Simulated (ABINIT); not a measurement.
**A GW chain in ABINIT: TlBr (Pm-3m)**

Aim: the G0W0 gap of TlBr (Pm-3m) on PBE, step by step.

Calculated with ABINIT 10.8.3; PBE and many-body steps on it, plane waves.

This is a report of a sequence of runs, with most program output left out.

### 1. The structure

The structure is cubic, space group Pm-3m (No. 221). The conventional cell has a = 3.980 Å, b = 3.980 Å, c = 3.980 Å, α = 90.00°, β = 90.00°, γ = 90.00°. Tl has 8 Br at 3.45 Å nearest. Br has 8 Tl at 3.45 Å nearest. Farther neighbours and most contacts between anions are not listed.

The cell and positions come from the Crystallography Open Database and are kept as given unless a step says otherwise. Spin-orbit coupling is left out unless a step names it.

### 2. Ground state

This step: ABINIT 10.8.3; DFT, PBE, plane waves, norm-conserving pseudopotentials.

The ground-state density comes first.

The input, run.abi:

```
acell 3*1.0 Angstrom
rprim 
  3.980000000000 0.000000000000 0.000000000000
  0.000000000000 3.980000000000 0.000000000000
  0.000000000000 0.000000000000 3.980000000000
ntypat 2
znucl 81 35
natom 2
typat 1 2
xred 
  0.000000000000 0.000000000000 0.000000000000
  0.500000000000 0.500000000000 0.500000000000
pp_dirpath "pseudos"
pseudos "Tl.upf, Br.upf"
ecut 27
ngkpt 6 6 6
nshiftk 1
shiftk 0 0 0
kptopt 1
chksymbreak 0
nband 15
occopt 1
tolvrs 1e-10
nstep 60
prtwf 0
optforces 0
optstress 0
indata_prefix "in"
outdata_prefix "out"
tmpdata_prefix "tmp"
```

Command:

```bash
$ OMP_NUM_THREADS=1 mpirun -n 4 abinit run.abi > log
```

The job ended after 8.5 s (4 MPI ranks of Arm Neoverse V1, shared host; peak memory 0.28 GiB).

Numbers from this step:

```yaml
total_energy: -2084.4287 eV
gap: 1.863 eV
k_of_the_valence_top: 0.5, 0, 0
k_of_the_conduction_bottom: 0.5, 0, 0
least_direct_gap: 1.863 eV
```

The gap is direct, at (0.500, 0.000, 0.000).

### 3. Bands along the symmetry lines

Levels along a band path, at the cheap level, show where the edges lie and whether the meshes to come will hold them.

The input, run.abi:

```
acell 3*1.0 Angstrom
rprim 
  3.980000000000 0.000000000000 0.000000000000
  0.000000000000 3.980000000000 0.000000000000
  0.000000000000 0.000000000000 3.980000000000
ntypat 2
znucl 81 35
natom 2
typat 1 2
xred 
  0.000000000000 0.000000000000 0.000000000000
  0.500000000000 0.500000000000 0.500000000000
pp_dirpath "pseudos"
pseudos "Tl.upf, Br.upf"
ecut 27
iscf -2
irdden 1
kptopt 0
nkpt 50
kpt 
  0.00000000 0.00000000 0.00000000
  0.00000000 0.06250000 0.00000000
  0.00000000 0.12500000 0.00000000
  0.00000000 0.18750000 0.00000000
  0.00000000 0.25000000 0.00000000
  0.00000000 0.31250000 0.00000000
  0.00000000 0.37500000 0.00000000
  0.00000000 0.43750000 0.00000000
  0.00000000 0.50000000 0.00000000
  0.06250000 0.50000000 0.00000000
  0.12500000 0.50000000 0.00000000
  0.18750000 0.50000000 0.00000000
  0.25000000 0.50000000 0.00000000
  0.31250000 0.50000000 0.00000000
  0.37500000 0.50000000 0.00000000
  0.43750000 0.50000000 0.00000000
  0.50000000 0.50000000 0.00000000
  0.43750000 0.43750000 0.00000000
  0.37500000 0.37500000 0.00000000
  0.31250000 0.31250000 0.00000000
  0.25000000 0.25000000 0.00000000
  0.18750000 0.18750000 0.00000000
  0.12500000 0.12500000 0.00000000
  0.06250000 0.06250000 0.00000000
  0.00000000 0.00000000 0.00000000
  0.06250000 0.06250000 0.06250000
  0.12500000 0.12500000 0.12500000
  0.18750000 0.18750000 0.18750000
  0.25000000 0.25000000 0.25000000
  0.31250000 0.31250000 0.31250000
  0.37500000 0.37500000 0.37500000
  0.43750000 0.43750000 0.43750000
  0.50000000 0.50000000 0.50000000
  0.43750000 0.50000000 0.43750000
  0.37500000 0.50000000 0.37500000
  0.31250000 0.50000000 0.31250000
  0.25000000 0.50000000 0.25000000
  0.18750000 0.50000000 0.18750000
  0.12500000 0.50000000 0.12500000
  0.06250000 0.50000000 0.06250000
  0.00000000 0.50000000 0.00000000
  0.50000000 0.50000000 0.50000000
  0.50000000 0.50000000 0.43750000
  0.50000000 0.50000000 0.37500000
  0.50000000 0.50000000 0.31250000
  0.50000000 0.50000000 0.25000000
  0.50000000 0.50000000 0.18750000
  0.50000000 0.50000000 0.12500000
  0.50000000 0.50000000 0.06250000
  0.50000000 0.50000000 0.00000000
istwfk *1
nband 17
nbdbuf 2
tolwfr 1e-08
nstep 40
prtwf 0
prtvol 0
indata_prefix "in"
outdata_prefix "out"
tmpdata_prefix "tmp"
```

It took 10 s on 4 MPI ranks; peak memory 0.27 GiB; 40 s of CPU time.

Numbers from this step:

```yaml
gap: 1.863 eV
k_of_the_valence_top: 0, 0.5, 0
k_of_the_conduction_bottom: 0, 0.5, 0
least_direct_gap: 1.863 eV
```

The gap is 1.863 eV, as in the run before at this level.

Electronic bands along the path, in eV, zero at the top of the highest filled band:

```csv
point,band 7,band 8,band 9,band 10,band 11,band 12,band 13,band 14
Γ,-4.65,-1.30,-1.30,-1.30,7.02,7.02,7.23,7.23
halfway,-5.10,-1.06,-1.06,-0.92,4.08,6.49,6.49,7.40
X,-5.53,-0.80,-0.80,0.00,1.86,5.77,5.77,8.04
halfway,-5.00,-2.09,-1.12,-0.76,3.40,5.11,6.39,8.69
M,-3.75,-2.92,-2.92,-0.71,4.88,4.88,7.39,7.70
halfway,-4.99,-2.18,-0.91,-0.37,3.63,5.45,6.50,8.66
Γ,-4.65,-1.30,-1.30,-1.30,7.02,7.02,7.23,7.23
halfway,-4.73,-1.84,-1.84,-0.57,4.45,4.45,4.91,10.01
R,-2.76,-1.92,-1.92,-1.92,2.15,2.15,2.15,12.81
halfway,-4.47,-2.06,-1.43,-1.39,3.49,3.65,5.83,9.77
X,-5.53,-0.80,-0.80,0.00,1.86,5.77,5.77,8.04
jump to R,-2.76,-1.92,-1.92,-1.92,2.15,2.15,2.15,12.81
halfway,-3.34,-2.49,-2.49,-1.38,3.42,3.42,4.13,9.71
M,-3.75,-2.92,-2.92,-0.71,4.88,4.88,7.39,7.70
```

### 4. Empty states on the mesh, 2×2×2 mesh, 55 bands

The sums over transitions need many empty states on a uniform mesh; this step solves for them.

The input, run.abi:

```
acell 3*1.0 Angstrom
rprim 
  3.980000000000 0.000000000000 0.000000000000
  0.000000000000 3.980000000000 0.000000000000
  0.000000000000 0.000000000000 3.980000000000
ntypat 2
znucl 81 35
natom 2
typat 1 2
xred 
  0.000000000000 0.000000000000 0.000000000000
  0.500000000000 0.500000000000 0.500000000000
pp_dirpath "pseudos"
pseudos "Tl.upf, Br.upf"
ecut 27
ngkpt 2 2 2
nshiftk 1
shiftk 0 0 0
kptopt 1
chksymbreak 0
iscf -2
irdden 1
istwfk *1
nband 55
nbdbuf 4
tolwfr 1e-09
nstep 60
prtvol 0
indata_prefix "in"
outdata_prefix "out"
tmpdata_prefix "tmp"
```

The job ended after 6.2 s (4 MPI ranks; peak memory 0.25 GiB; 25 s of CPU time).

Numbers from this step:

```yaml
gap: 1.863 eV
k_of_the_valence_top: 0.5, 0, 0
k_of_the_conduction_bottom: 0.5, 0, 0
least_direct_gap: 1.863 eV
k_points_computed: 4
lowest_point_of_the_top_converged_band_above_the_valence_top: 37.98 eV
```

On this mesh the gap is 1.863 eV.

### 5. Screening, 2×2×2 mesh, 51 bands, screening to 106.1 eV

The RPA dielectric matrix is built and inverted for each q.

This step: RPA screening on PBE, plane waves, norm-conserving pseudopotentials.

Changes to run.abi since step 4:

```diff
@@ -20,10 +20,11 @@
 chksymbreak 0
-iscf -2
-irdden 1
 istwfk *1
-nband 55
-nbdbuf 4
-tolwfr 1e-09
-nstep 60
-prtvol 0
+occopt 1
+irdwfk 1
+optdriver 3
+nband 51
+ecuteps 3.9
+inclvkb 2
+awtr 1
+symchi 1
 indata_prefix "in"
```

Run time: 3.2 s. Hardware: 4 MPI ranks; peak memory 0.38 GiB.

This step gave:

| Property | Result |
| --- | --- |
| ε∞ with local fields, on this mesh, along the program's q direction | 15.97 |
| the same without local fields | 18.16 |
| plasma frequency | 20.91 eV |
| plane waves in the screening matrix | 171 |

Local fields lower ε∞ by 12 %. On a Γ-centred mesh this coarse the value itself is usually too large, while a short band sum pulls it down.

### 6. Self-energy, 2×2×2 mesh, 51 bands, screening to 106.1 eV

The self-energy is evaluated for the states that the input lists, and the levels follow from it, in one-shot runs by the linearised quasiparticle equation.

This step: G0W0 on PBE, plane waves, norm-conserving pseudopotentials.

Changes to run.abi since step 5:

```diff
@@ -23,8 +23,17 @@
 irdwfk 1
-optdriver 3
+optdriver 4
 nband 51
+gwcalctyp 0
+ecutsigx 27
+symsigma 1
+nkptgw 2
+kptgw 
+  0.5000000000 0.0000000000 0.0000000000
+  0.0000000000 0.0000000000 0.0000000000
+bdgw 
+  8 13
+  8 12
 ecuteps 3.9
-inclvkb 2
-awtr 1
-symchi 1
+irdscr 1
+ppmodel 1
 indata_prefix "in"
```

The job ended after 3.6 s (4 MPI ranks; peak memory 0.41 GiB; 14 s of CPU time).

Numbers from this step:

```yaml
g0w0_gap_on_the_points_computed: 2.329 eV
starting_gap_on_the_mesh: 1.863 eV
k_of_the_valence_top: 0.5, 0, 0
k_of_the_conduction_bottom: 0.5, 0, 0
z_at_the_valence_top: 0.793
z_at_the_conduction_bottom: 0.815
least_direct_g0w0_gap_on_the_computed_points: 2.329 eV
```

The gap on the mesh goes from 1.86 eV to 2.33 eV, a correction of +0.47 eV.

Limits: finite bands, cutoff and mesh; exchange with frozen shells missing; no spin-orbit coupling; coarse k mesh. v1 is the top filled band, c1 the lowest empty one. The levels before and after the correction (eV, zero at the valence-band top of each column):

|  | conduction bottom | valence top |
| --- | --- | --- |
| Kohn-Sham | 1.86 | 0.00 |
| G0W0 | 2.33 | 0.00 |

```
                     level  energy (eV)
Kohn-Sham  (0.5 0 0) v3-v2       -0.799
Kohn-Sham     (0.5 0 0) v1        0.000
Kohn-Sham     (0.5 0 0) c1        1.863
Kohn-Sham  (0.5 0 0) c2-c3        5.773
     G0W0  (0.5 0 0) v3-v2       -0.750
     G0W0     (0.5 0 0) v1        0.000
     G0W0     (0.5 0 0) c1        2.329
     G0W0  (0.5 0 0) c2-c3        6.463
```

### 7. Where the time went

Times are wall times on 4 MPI ranks of Arm Neoverse V1, shared host, good to a factor of about two.

| step | time | share | memory (GiB) |
| --- | --- | --- | --- |
| ground state | 8.5 s | 27 % | 0.28 |
| bands along the symmetry lines | 10 s | 32 % | 0.27 |
| empty states on the mesh | 6.2 s | 20 % | 0.25 |
| screening | 3.2 s | 10 % | 0.38 |
| self-energy | 3.6 s | 11 % | 0.41 |

### 8. Summary of results

```yaml
pbe_gap: 1.86 eV, direct
g0w0_gap_on_the_mesh: 2.33 eV
gw_settings: 2×2×2 mesh, 51 bands, screening to 106.1 eV, Godby-Needs plasmon pole
known_limits: not at the basis limit; exchange with frozen shells missing; no spin-orbit coupling; coarse k mesh
```

**Reading.** G0W0 moves the gap on the mesh from 1.86 eV to 2.33 eV (+0.47 eV), with Z of 0.79 and 0.81 at the edges. Local fields lower the RPA ε∞ on this mesh from 18.16 to 15.97; a Γ-centred mesh this coarse tends to raise both, most where the direct gap is narrow, while a short band sum lowers them. Only 2 of the mesh's irreducible points were corrected, so a valley elsewhere could overtake. Bands and cutoff are finite, so the gap is not at the basis limit. The miss can reach some tenths of an eV and take either sign; the mesh is an error of its own. In the G0W0 run levels were corrected at 2 k points alone, so a gap called «on the mesh» is the least over those, and an edge elsewhere would be missed. The 2×2×2 mesh is coarse for this cell, which bears on the long-range parts of exchange and screening. Where an edge is built on 6p states of lead, bismuth or thallium, scalar-relativistic gaps usually stand too wide, by a few tenths to over one eV. The norm-conserving file of at least one element keeps a d shell over frozen s and p shells of the same row. Exchange with those shells is missing from the self-energy, an error of 0.3 to 0.9 eV in cases checked, whose sign depends on which edge lies on those atoms. The many-body steps are scalar-relativistic: spin-orbit coupling is not in them.

[Paths, hosts, dates, memory and timing lines, banners, echoed tables and standing remarks are left out of the program output.]

[Logs are printed without paths, hosts, clocks, repeated set-up lines and the standing remarks that a program may print on its own settings, such as how far it seeks lower states.]

[Runs of the session that timed out or met a known fault of the program may be left out.]

[Hosts, paths, dates, database ids (printed as entryN), source tags and the programs' standing remarks are cut or masked in the printed files.]

[G0W0 gaps are taken among the corrected bands and points alone; a level outside them can change the order at an edge.]

[Where the unnamed code stands beside ABINIT at settings called matched, ABINIT's density can come from a denser mesh and the files from another edition; pairs whose starting gaps differed by over 0.03 eV were left out, so agreement reads better than it is.]
